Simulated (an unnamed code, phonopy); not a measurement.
# LiBr (Fm-3m): thermal expansion from first principles, part 2 of 4

Aim: the lattice, expansion, heat capacity and bulk modulus of LiBr as it warms.

Measurements to reproduce:
- volume expansion coefficient 149.4 1e-6/K and heat capacity C_P per formula unit 48.9 J/mol/K near room temperature (given in “High-Throughput Prediction of Finite-Temperature Properties using the Quasi-Harmonic Approximation”, 2016, arXiv:1603.06924)
- volume expansion coefficient 146.7 1e-6/K near room temperature (given in “Descriptors for thermal expansion in solids”, 2017, arXiv:1701.03966)

unnamed code; DFT LDA, scalar-relativistic, plane waves, PAW.

So far. Step 2 (Probe on a coarse mesh): The start is under -2.8 GPa at this level and looks like an insulator or semiconductor on this mesh. Step 5 (Relaxing to small residual forces and stress): The residual pressure is 0.0027 GPa, small enough for phonons.

**6. The quasi-harmonic study, cutoff 487.2 eV, k-mesh 8×8×8**

The study relaxes the crystal at several strains, solves the phonons on some of them and minimises the free energy at each temperature (static energy, vibrations, the electrons in a metal, and PV under a set pressure); the q-mesh sets how far the force constants reach.

input.yaml

```yaml
crystal:
  lattice:
    - [0.0, 2.6549767122, 2.6549767122]
    - [2.6549767122, 0.0, 2.6549767122]
    - [2.6549767122, 2.6549767122, 0.0]
  atoms:
    - { symbol: Li, position: [0.0, 0.0, 0.0] }
    - { symbol: Br, position: [0.5, 0.5, 0.5] }
kpoints:
  mp_grid: { grid: [8, 8, 8] }
hamiltonian:
  xc: lda
scf:
  occupations: { method: fixed }
output:
  eigenvalues: true
phonons:
  method: dfpt
  qmesh: [2, 2, 2]
  temperatures: { t_max: 500.0, t_step: 25 }
  thermal_expansion: {}
```

The run is started by

```bash
$ dft run input.yaml --threads 4 --pin off --max-ram 16384MiB --backend cpu --events-out ev --progress --plain --runs-dir out
```

Numbers of over 12 decimals in the logs are rounded to 6 here.

The program printed:

```text
[...]
Crystal: 2 atoms, lattice volume = 37.429 Å³
Basis set: ecut = 487.2 eV, 941 PW (Γ), exchange–correlation on 60×60×60 points (8 copies of the dense FFT grid, shifted against one another)
Bands: 9, of which v1, the nominal top of the filled ones, is band 5 counted from 1 (4 counted from 0)
Symmetry: 48 space group operations
[...]
k-points: 29 of 512
[...]
SCF iter   1: F=—  HF=-2898.682833 eV  |F-HF|=—  |Δ(HF+E_count)|=         —  Δρ=5.15e-3  dr2=4.24e-3  ethr=1.77e-3  ⟨swp⟩=5.0  Hψ=1563  notcnv=0  defer=52
[...]
SCF iter   7: F=-2898.677841 eV  HF=-2898.677841 eV  |F-HF|=2.27e-12  |Δ(HF+E_count)|=  3.64e-12  Δρ=4.83e-8  dr2=8.41e-13  ethr=1.00e-12  ⟨swp⟩=8.3  Hψ=1577  notcnv=0
SCF 1 converged in 7 iterations: F = -2898.677841 eV  dr2 = 8.41e-13
[...]
relax step   1: F+E_penalty+E_count = -2898.67784064 eV  Δ(F+E_penalty+E_count) = +0.000e0 eV  max|allowed force component| = 2.386e-29 eV/Å  Δτ_max = 0.0000 Å  (7 SCF iters, accepted)
SCF converged after 7 iterations
Free energy (F): -2898.677841 eV
[...]
Internal energy: -2898.677841 eV  (E = F + TS)
E sigma→0 (E₀):  -2898.677841 eV
Fermi energy:    2.772719 eV
[...]
--- Stress (GPa, compression-positive) ---
        0.003121       0.000000       0.000000
       -0.000000       0.003121       0.000000
        0.000000       0.000000       0.003121
  P = ⅓ Tr σ = 0.0031 GPa (0.031 kbar)
--- Band table (eV; the first three rows and the last of 29) ---
[...]
── thermal expansion: 3 new cells, 3 in all ──
thermal expansion: relaxation of cell 2
thermal expansion: relaxation of cell 3
── thermal expansion: 2 new cells, 5 in all ──
thermal expansion: relaxation of cell 4
thermal expansion: lower-state search of cell 4
thermal expansion: phonons of cell 4
thermal expansion: relaxation of cell 5
thermal expansion: phonons of cell 5
── thermal expansion: 8 new cells, 13 in all ──
thermal expansion: relaxation of cell 6
thermal expansion: relaxation of cell 7
thermal expansion: relaxation of cell 8
thermal expansion: relaxation of cell 9
thermal expansion: relaxation of cell 10
thermal expansion: relaxation of cell 11
thermal expansion: relaxation of cell 12
thermal expansion: relaxation of cell 13
thermal expansion: phonons of cell 6
thermal expansion: phonons of cell 7
thermal expansion: phonons of cell 8
thermal expansion: phonons of cell 9
thermal expansion: phonons of cell 10
WARN: thermal expansion: narrow_supercell: the supercell is narrow for a crystal that has a band gap and may be polar, so the expansion can be far off: type phonons.supercell or phonons.qmesh [3, 3, 3] or more in a new run
--- Relaxed structure (1 steps of the walk, 1 accepted, 0 SCFs on fresh bases) ---
  F+E_penalty+E_count = -2898.67784064 eV   max|allowed force component| = 2.386e-29 eV/Å
  atoms:
    - { symbol: Li, position: [0.0, 0.0, 0.0] }
    - { symbol: Br, position: [0.500000, 0.500000, 0.500000] }
--- Thermal expansion: 13 cells in 3 rounds, 0 GPa ---
  no lower state was reached at cell 4
  without vibrations: a 3.75483, b 3.75483, c 3.75483 Å, V 37.4330 Å³, B 33.30 GPa
  at 0 K: a 3.77444, b 3.77444, c 3.77444 Å, V 38.0226 Å³, B 31.71 GPa
  zero-point expansion: a +0.522, b +0.522, c +0.522, V +1.575 %
      T/K        a/Å        b/Å        c/Å       V/Å³ | expansion of a, b, c, V (1e-6/K)   | that of V in the mean from 25 °C | C_P, C_V (J/mol K of the cell) | B_T, B_S (GPa)
     0.00    3.77444    3.77444    3.77444    38.0226 |    0.00    0.00    0.00    0.00 |   97.08 |     0.000     0.000 |    31.71    31.71
    50.00    3.77532    3.77532    3.77532    38.0494 |   13.06   13.06   13.06   39.19 |  113.88 |    17.148    17.092 |    31.51    31.61
   100.00    3.77937    3.77937    3.77937    38.1717 |   28.60   28.60   28.60   85.79 |  126.85 |    33.114    32.595 |    30.69    31.18
   150.00    3.78572    3.78572    3.78572    38.3644 |   37.74   37.74   37.74  113.23 |  136.44 |    41.546    40.232 |    29.58    30.55
   200.00    3.79346    3.79346    3.79346    38.6004 |   43.71   43.71   43.71  131.14 |  144.55 |    46.264    43.999 |    28.32    29.78
   250.00    3.80224    3.80224    3.80224    38.8689 |   48.62   48.62   48.62  145.86 |  152.26 |    49.376    46.022 |    26.94    28.90
   298.15    3.81157    3.81157    3.81157    39.1559 |   53.31   53.31   53.31  159.94 |       - |    51.752    47.171 |    25.47    27.94
   325.00    3.81718    3.81718    3.81718    39.3289 |   56.16   56.16   56.16  168.48 |  164.51 |    52.987    47.616 |    24.58    27.36
   375.00    3.82848    3.82848    3.82848    39.6793 |   62.35   62.35   62.35  187.06 |  173.93 |    55.354    48.216 |    22.76    26.13
   425.00    3.84118    3.84118    3.84118    40.0755 |   70.58   70.58   70.58  211.74 |  185.14 |    58.130    48.625 |    20.67    24.71
   475.00    3.85585    3.85585    3.85585    40.5363 |   82.74   82.74   82.74  248.21 |  199.33 |    61.902    48.917 |    18.18    23.00
   500.00    3.86423    3.86423    3.86423    40.8014 |   91.55   91.55   91.55  274.66 |  208.19 |    64.530    49.032 |    16.72    22.01
  the static fit leaves 0.001 meV an atom of the energies and, of the stresses, 0.000 GPa of each cell's largest along a strain (root mean squares over the cells), whose Pulay part it has at -0.019 GPa
  vibrations' free energy: its fit leaves 0.0003 meV an atom at the most
  the electrons' free energy at temperature is not in it: every band gap is over 0.52 eV
  free energies summed between the sampled wave vectors
  estimated error of the fitted expansion in any direction: up to 0.608e-6/K, at 500 K (an estimate, not a bound: it was exceeded on models of known expansion)
  by sums over the sampled wave vectors an expansion of the volume parts by up to 116.93e-6/K
  by a static energy of one degree less an expansion of the volume parts by up to 0.65e-6/K
  the FFT grids of the static calculations differ: 27 × 27 × 27, 30 × 30 × 30
  band gaps on the cells' k-points are 4.578 to 5.309 eV
  narrow_supercell: the supercell is narrow for a crystal that has a band gap and may be polar, so the expansion can be far off: type phonons.supercell or phonons.qmesh [3, 3, 3] or more in a new run
```

It took 82 s on 4 threads of Intel Xeon Platinum 8259CL at 2.50GHz (Skylake/Cascade Lake), shared host; peak memory 0.57 GiB; 4.4 min of CPU time.

This step gave:

* pressure: 0.003121 GPa
* volume expansion coefficient at 298 K: 159.9 1e-6/K
* C_P at 298 K: 25.88 J/mol-atom/K
* entropy at 298 K: 36.95 J/mol-atom/K
* isothermal bulk modulus at 298 K: 25.47 GPa
* Grüneisen parameter at 298 K: 2.037
* volume at 298 K: 19.58 Å³/atom
* principal linear expansion coefficients at 298 K: 53.31, 53.31, 53.31 1e-6/K

Strained cells of the study; zero-point energy where phonons were solved; the pressures are stresses at a fixed cutoff and can carry an offset from the finite basis. Expansion cells, by row:

| cell | \|a\| (Å) | \|b\| (Å) | \|c\| (Å) | V (Å³/atom) | E - E_lowest (meV/atom) | pressure, compression positive (GPa) | gap (eV) | zero-point energy (meV/atom) |
| --- | --- | --- | --- | --- | --- | --- | --- | --- |
| 1 | 3.755 | 3.755 | 3.755 | 18.71 | 0 | -0.015 | 5.15 | - |
| 2 | 3.785 | 3.785 | 3.785 | 19.17 | 1.083 | -0.77 | 5.027 | - |
| 3 | 3.725 | 3.725 | 3.725 | 18.27 | 1.143 | 0.824 | 5.278 | - |
| 4 | 3.755 | 3.755 | 3.755 | 18.72 | 0.001 | -0.026 | 5.148 | 31.09 |
| 5 | 3.774 | 3.774 | 3.774 | 19 | 0.444 | -0.507 | 5.071 | 30.19 |
| 6 | 3.78 | 3.78 | 3.78 | 19.09 | 0.743 | -0.645 | 5.048 | 29.93 |
| 7 | 3.804 | 3.804 | 3.804 | 19.46 | 2.883 | -1.212 | 4.952 | 28.77 |
| 8 | 3.829 | 3.829 | 3.829 | 19.85 | 6.36 | -1.73 | 4.858 | 27.62 |
| 9 | 3.854 | 3.854 | 3.854 | 20.23 | 11.11 | -2.203 | 4.768 | 26.46 |
| 10 | 3.879 | 3.879 | 3.879 | 20.63 | 17.07 | -2.632 | 4.681 | 25.31 |
| 11 | 3.718 | 3.718 | 3.718 | 18.17 | 1.759 | 1.037 | 5.309 | - |
| 12 | 3.736 | 3.736 | 3.736 | 18.44 | 0.428 | 0.488 | 5.228 | - |
| 13 | 3.91 | 3.91 | 3.91 | 21.13 | 25.98 | -3.105 | 4.578 | - |

Quasi-harmonic; a, b, c are the run's own cell vectors. Expansion, by row:

| T (K) | a (Å) | b (Å) | c (Å) | alpha (deg) | beta (deg) | gamma (deg) | cell volume (Å³/cell) | alpha_a (1e-6/K) | alpha_b (1e-6/K) | alpha_c (1e-6/K) | alpha_V (1e-6/K) | C_P (J/mol-atom/K) | C_V (J/mol-atom/K) | S (J/mol-atom/K) | B_T (GPa) | B_S (GPa) | Grueneisen | extrapolation | fit error (1e-6/K) |
| --- | --- | --- | --- | --- | --- | --- | --- | --- | --- | --- | --- | --- | --- | --- | --- | --- | --- | --- | --- |
| 0 | 3.774 | 3.774 | 3.774 | 60 | 60 | 60 | 38.02 | 0 | 0 | 0 | 0 | 0 | 0 | 0 | 31.71 | 31.71 | - | 0 | 0 |
| 25 | 3.775 | 3.775 | 3.775 | 60 | 60 | 60 | 38.03 | 3.79 | 3.79 | 3.79 | 11.38 | 2.624 | 2.623 | 0.852 | 31.68 | 31.7 | 1.574 | 0 | 0.01 |
| 50 | 3.775 | 3.775 | 3.775 | 60 | 60 | 60 | 38.05 | 13.06 | 13.06 | 13.06 | 39.19 | 8.574 | 8.546 | 4.57 | 31.51 | 31.61 | 1.655 | 0 | 0.01 |
| 75 | 3.777 | 3.777 | 3.777 | 60 | 60 | 60 | 38.1 | 21.7 | 21.7 | 21.7 | 65.11 | 13.16 | 13.05 | 8.956 | 31.16 | 31.43 | 1.784 | 0 | 0.02 |
| 100 | 3.779 | 3.779 | 3.779 | 60 | 60 | 60 | 38.17 | 28.6 | 28.6 | 28.6 | 85.79 | 16.56 | 16.3 | 13.23 | 30.69 | 31.18 | 1.857 | 0 | 0.02 |
| 125 | 3.782 | 3.782 | 3.782 | 60 | 60 | 60 | 38.26 | 33.77 | 33.77 | 33.77 | 101.3 | 19 | 18.55 | 17.21 | 30.16 | 30.89 | 1.897 | 0 | 0.02 |
| 150 | 3.786 | 3.786 | 3.786 | 60 | 60 | 60 | 38.36 | 37.74 | 37.74 | 37.74 | 113.2 | 20.77 | 20.12 | 20.84 | 29.58 | 30.55 | 1.924 | 0 | 0.03 |
| 175 | 3.789 | 3.789 | 3.789 | 60 | 60 | 60 | 38.48 | 40.96 | 40.96 | 40.96 | 122.9 | 22.1 | 21.21 | 24.14 | 28.97 | 30.18 | 1.944 | 0 | 0.03 |
| 200 | 3.793 | 3.793 | 3.793 | 60 | 60 | 60 | 38.6 | 43.71 | 43.71 | 43.71 | 131.1 | 23.13 | 22 | 27.16 | 28.32 | 29.78 | 1.962 | 0 | 0.04 |
| 225 | 3.798 | 3.798 | 3.798 | 60 | 60 | 60 | 38.73 | 46.22 | 46.22 | 46.22 | 138.7 | 23.97 | 22.58 | 29.94 | 27.65 | 29.36 | 1.98 | 0 | 0.05 |
| 250 | 3.802 | 3.802 | 3.802 | 60 | 60 | 60 | 38.87 | 48.62 | 48.62 | 48.62 | 145.9 | 24.69 | 23.01 | 32.5 | 26.94 | 28.9 | 1.999 | 0 | 0.06 |
| 275 | 3.807 | 3.807 | 3.807 | 60 | 60 | 60 | 39.01 | 51.02 | 51.02 | 51.02 | 153.1 | 25.33 | 23.34 | 34.88 | 26.2 | 28.42 | 2.018 | 0 | 0.06 |
| 298.1 | 3.812 | 3.812 | 3.812 | 60 | 60 | 60 | 39.16 | 53.31 | 53.31 | 53.31 | 159.9 | 25.88 | 23.59 | 36.95 | 25.47 | 27.94 | 2.037 | 0 | 0.06 |
| 300 | 3.812 | 3.812 | 3.812 | 60 | 60 | 60 | 39.17 | 53.5 | 53.5 | 53.5 | 160.5 | 25.92 | 23.6 | 37.11 | 25.41 | 27.91 | 2.038 | 0 | 0.06 |
| 325 | 3.817 | 3.817 | 3.817 | 60 | 60 | 60 | 39.33 | 56.16 | 56.16 | 56.16 | 168.5 | 26.49 | 23.81 | 39.21 | 24.58 | 27.36 | 2.06 | 0 | 0.06 |
| 350 | 3.823 | 3.823 | 3.823 | 60 | 60 | 60 | 39.5 | 59.08 | 59.08 | 59.08 | 177.2 | 27.07 | 23.97 | 41.2 | 23.7 | 26.77 | 2.084 | 0 | 0.07 |
| 375 | 3.828 | 3.828 | 3.828 | 60 | 60 | 60 | 39.68 | 62.35 | 62.35 | 62.35 | 187.1 | 27.68 | 24.11 | 43.08 | 22.76 | 26.13 | 2.11 | 0 | 0.11 |
| 400 | 3.835 | 3.835 | 3.835 | 60 | 60 | 60 | 39.87 | 66.13 | 66.13 | 66.13 | 198.4 | 28.33 | 24.22 | 44.89 | 21.76 | 25.45 | 2.139 | 0 | 0.16 |
| 425 | 3.841 | 3.841 | 3.841 | 60 | 60 | 60 | 40.08 | 70.58 | 70.58 | 70.58 | 211.7 | 29.07 | 24.31 | 46.63 | 20.67 | 24.71 | 2.172 | 0 | 0.21 |
| 450 | 3.848 | 3.848 | 3.848 | 60 | 60 | 60 | 40.3 | 75.98 | 75.98 | 75.98 | 227.9 | 29.92 | 24.39 | 48.31 | 19.48 | 23.9 | 2.209 | 0 | 0.21 |
| 475 | 3.856 | 3.856 | 3.856 | 60 | 60 | 60 | 40.54 | 82.74 | 82.74 | 82.74 | 248.2 | 30.95 | 24.46 | 49.96 | 18.18 | 23 | 2.252 | 0 | 0.13 |
| 500 | 3.864 | 3.864 | 3.864 | 60 | 60 | 60 | 40.8 | 91.55 | 91.55 | 91.55 | 274.7 | 32.27 | 24.52 | 51.58 | 16.72 | 22.01 | 2.302 | 0 | 0.61 |

Expansion coefficient against temperature; values in 1e-6/K:

| temperature (K) | volume | principal 1 |
| --- | --- | --- |
| 0 | 0 | 0 |
| 25 | 11.4 | 3.79 |
| 50 | 39.2 | 13.1 |
| 75 | 65.1 | 21.7 |
| 100 | 85.8 | 28.6 |
| 125 | 101 | 33.8 |
| 150 | 113 | 37.7 |
| 175 | 123 | 41.0 |
| 200 | 131 | 43.7 |
| 225 | 139 | 46.2 |
| 250 | 146 | 48.6 |
| 275 | 153 | 51.0 |
| 298 | 160 | 53.3 |
| 300 | 161 | 53.5 |
| 325 | 168 | 56.2 |
| 350 | 177 | 59.1 |
| 375 | 187 | 62.4 |
| 400 | 198 | 66.1 |
| 425 | 212 | 70.6 |
| 450 | 228 | 76.0 |
| 475 | 248 | 82.7 |
| 500 | 275 | 91.5 |

At 298 K the volume expansion is 160 × 10⁻⁶/K and B_T is 25.5 GPa. The log warns that this q-mesh is too narrow, so the figure can be far off. The program raised the cutoff to 487.2 eV by itself: with no cutoff typed, the study takes about 1.16 times the default for its relaxations and scales it with the volume for the phonons.

**7. Quasi-harmonic fit by phonopy**

This step: DFT LDA, scalar-relativistic, plane waves, PAW (phonopy 4.10.0).

This step gave:

```
volume expansion coefficient at 300 K : 161.5 1e-6/K
isothermal bulk modulus at 300 K      : 25.27 GPa
C_P at 300 K                          : 25.95 J/mol-atom/K
Grüneisen parameter at 300 K          : 2.039
```

The energy (each curve on its own zero) by volume; values in meV/atom:

| volume (Å³/atom) | static | F at 0 K | F at 300 K | F at 500 K |
| --- | --- | --- | --- | --- |
| 18.721 | 0 | 2.61 | 7.19 | 11.6 |
| 19.003 | 0.44 | 2.16 | 5.31 | 8.29 |
| 19.088 | 0.74 | 2.19 | 4.9 | 7.46 |
| 19.463 | 2.88 | 3.17 | 3.91 | 4.56 |
| 19.845 | 6.36 | 5.5 | 4.11 | 2.76 |
| 20.235 | 11.1 | 9.09 | 5.43 | 1.96 |
| 20.632 | 17.1 | 13.9 | 7.75 | 2.02 |

Phonopy-qha, vinet fit of F(V) at each temperature. Qha vinet, by row:

| T (K) | fitted volume (Å³/atom) | alpha_V (1e-6/K) | B_T (GPa) | C_P (J/mol-atom/K) | Grueneisen |
| --- | --- | --- | --- | --- | --- |
| 75 | 19.05 | 64.15 | 31.14 | 13.08 | 1.756 |
| 100 | 19.09 | 84.83 | 30.68 | 16.53 | 1.835 |
| 125 | 19.13 | 100.6 | 30.15 | 19 | 1.883 |
| 150 | 19.18 | 112.7 | 29.56 | 20.79 | 1.914 |
| 175 | 19.24 | 122.6 | 28.94 | 22.12 | 1.937 |
| 200 | 19.3 | 131.1 | 28.27 | 23.16 | 1.958 |
| 225 | 19.37 | 138.8 | 27.57 | 24 | 1.977 |
| 250 | 19.43 | 146.3 | 26.84 | 24.71 | 1.997 |
| 275 | 19.51 | 153.7 | 26.07 | 25.35 | 2.017 |
| 300 | 19.58 | 161.5 | 25.27 | 25.95 | 2.039 |
| 325 | 19.67 | 169.8 | 24.43 | 26.53 | 2.063 |
| 350 | 19.75 | 178.7 | 23.55 | 27.12 | 2.089 |
| 375 | 19.84 | 188.7 | 22.64 | 27.73 | 2.117 |
| 400 | 19.94 | 199.8 | 21.68 | 28.38 | 2.147 |
| 425 | 20.04 | 212.5 | 20.68 | 29.1 | 2.181 |
| 450 | 20.15 | 227.1 | 19.64 | 29.92 | 2.219 |
| 475 | 20.27 | 244.2 | 18.54 | 30.86 | 2.26 |

Table of volume expansion coefficient by temperature; values in 1e-6/K:

| temperature (K) | phonopy-qha, Vinet | unnamed code's own study |
| --- | --- | --- |
| 75 | 64.2 | 65.1 |
| 100 | 84.8 | 85.8 |
| 125 | 101 | 101 |
| 150 | 113 | 113 |
| 175 | 123 | 123 |
| 200 | 131 | 131 |
| 225 | 139 | 139 |
| 250 | 146 | 146 |
| 275 | 154 | 153 |
| 300 | 161 | 161 |
| 325 | 170 | 168 |
| 350 | 179 | 177 |
| 375 | 189 | 187 |
| 400 | 200 | 198 |
| 425 | 212 | 212 |
| 450 | 227 | 228 |
| 475 | 244 | 248 |

The fit gives a volume expansion of 161 × 10⁻⁶/K at 300 K, against 160 at 298 K from the study itself, whose static fit uses more cells.

[end of part 2 of 4]

[Logs are printed without paths, hosts, clocks, repeated set-up lines and the standing remarks that a program may print on its own settings, such as how far it seeks lower states.]

[Hosts, paths, dates, database ids (printed as entryN), source tags and the programs' standing remarks are cut or masked in the printed files.]

[A step with changed settings may run another functional than the one named; its input shows which.]
